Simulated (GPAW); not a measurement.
# Ge: plasmons and their dispersion

What would EELS show for Ge at finite q?

Calculated with GPAW 26.7.0; DFT, PBE, plane-wave PAW (GPAW data sets), scalar-relativistic, RPA, finite momentum transfer.

## 1. Set-up

Symmetry: Fd-3m, No. 227, cubic system. Conventional cell: a = 5.658 Å, b = 5.658 Å, c = 5.658 Å, α = 90.00°, β = 90.00°, γ = 90.00°. Ge has 4 Ge at 2.45 Å nearest.

Structure file:

```cif
data_structure
_symmetry_space_group_name_H-M 'P 1'
_symmetry_Int_Tables_number 1
_cell_length_a 4.0007
_cell_length_b 4.0007
_cell_length_c 4.0007
_cell_angle_alpha 60.000
_cell_angle_beta 60.000
_cell_angle_gamma 60.000
_cell_volume 45.28
loop_
_atom_site_label
_atom_site_type_symbol
_atom_site_fract_x
_atom_site_fract_y
_atom_site_fract_z
_atom_site_occupancy
Ge1 Ge 0.75000 0.75000 0.75000 1
Ge2 Ge 0.50000 0.50000 0.50000 1
```

## 2. Loss at finite momentum

At finite momentum transfer the loss function −Im 1/ε shows plasmons and single-particle transitions.

eels.py reads:

```python
import numpy as np
from gpaw.response.df import DielectricFunction

df = DielectricFunction('full.gpw', frequencies={'type': 'nonlinear', 'domega0': 0.03, 'omega2': 8},
                        ecut=50,
                        eta=0.15,
                        nbands=27,
                        txt='df.txt')
for i, q_c in enumerate([[0.0909090909, 0.0000000000, 0.0000000000], [0.1818181818, 0.0000000000, 0.0000000000], [0.2727272727, 0.0000000000, 0.0000000000], [0.3636363636, 0.0000000000, 0.0000000000]]):
    df.get_eels_spectrum(xc='RPA', q_c=np.array(q_c), filename=f'eels_{i}.csv')
```

Command:

```
$ OMP_NUM_THREADS=1 python eels.py
```

Numbers of over 12 decimals in the logs are rounded to 6 here.

The program printed:

```text
Using integrator: PointIntegrator
NonLinearFrequencyDescriptor(from 0.000 to 45.517 eV, 453 points)
Nonperiodic BCs:  [False False False]
Using integrator: PointIntegrator
NonLinearFrequencyDescriptor(from 0.000 to 45.517 eV, 453 points)
Nonperiodic BCs:  [False False False]
Using integrator: PointIntegrator

Calculating chi0 body with:
    Ground state adapter containing:
    Number of spins: 1
    Number of kpoints: 1331
    Number of irreducible kpoints: 56
    Number of completely occupied states: 1
    Number of partially occupied states: 5

    Linear response parametrization:
    q_c: [0.0909090909, 0.0, 0.0]
    Number of frequency points: 453
    Planewave cutoff: 50.0
    Number of bands: 27
    Number of planewaves: 36
    Broadening (eta): 0.15

Integrating chi0 body.

Symmetries of q_c:
    Direct symmetries (Uq -> q): 6
    Indirect symmetries (TUq -> q): 0
In total 6 allowed symmetries.

286 groups of equivalent kpoints. 78.512397% reduction.

Integral kind: spectral function
```

The job ended after 36 s (1 thread of Arm Neoverse V2, shared host; peak memory 0.19 GiB).

Read-outs, printed or worked out from the files:

| Property | Result |
| --- | --- |
| centre of weight of the strongest loss peak in the window | 16.89 eV |

The loss function −Im 1/ε(q,E) has structure finer than the step of the table below, so its rows give means over 2 eV, whole bins alone (the curve runs from 0 to 27.1 eV). Peaks (eV: height): q = 0.17 Å⁻¹ 17.1: 3.80; q = 0.35 Å⁻¹ 17.7: 4.12; q = 0.52 Å⁻¹ 17.6: 4.14; q = 0.70 Å⁻¹ 18.0: 2.94.

The momentum lies along (-0.58, 0.58, 0.58); shown as far as the bands summed reach, 27 eV; sum at mesh points, not converged in k. The loss function −Im 1/ε(q,E) by energy loss; means over each step:

```csv
energy loss (eV),q = 0.17 Å⁻¹,q = 0.35 Å⁻¹,q = 0.52 Å⁻¹,q = 0.70 Å⁻¹
2,0.0196,0.0118,0.00792,0.00777
4,0.0512,0.0490,0.0423,0.0396
6,0.0916,0.0837,0.0889,0.0858
8,0.192,0.182,0.161,0.150
10,0.318,0.308,0.283,0.252
12,0.606,0.531,0.459,0.390
14,1.55,1.27,0.935,0.681
16,3.10,2.70,2.05,1.48
18,3.08,3.27,3.29,2.63
20,1.15,1.34,1.71,2.23
22,0.517,0.609,0.808,1.17
24,0.309,0.354,0.431,0.597
26,0.169,0.184,0.223,0.256
```

## 3. Summary of results

```
centre of weight of the strongest loss peak in the window (loss at finite momentum, q = 0.17 per Å) : 16.9 eV
```

What this shows: At q = 0.17 Å⁻¹ the loss function has distinct maxima near 17.1 eV. Loss at finite momentum: the centre of weight of the main loss peak, taken over the points above half height, moves from 16.9 eV at q = 0.17 Å⁻¹ to 18.6 eV at 0.70 Å⁻¹. Heights and fine structure depend on the k-mesh and the broadening typed. The window ends at 27 eV, and stronger loss can lie above it. Besides steps told in other documents, this task had 5 steps that the program refused or didn't finish; those not told in a step above aren't shown.

[Machine, clock and banner lines and Python warnings are left out of the logs.]

[Logs are printed without paths, hosts, clocks, repeated set-up lines and the standing remarks that a program may print on its own settings, such as how far it seeks lower states.]

[Hosts, paths, dates, database ids (printed as entryN), source tags and the programs' standing remarks are cut or masked in the printed files.]
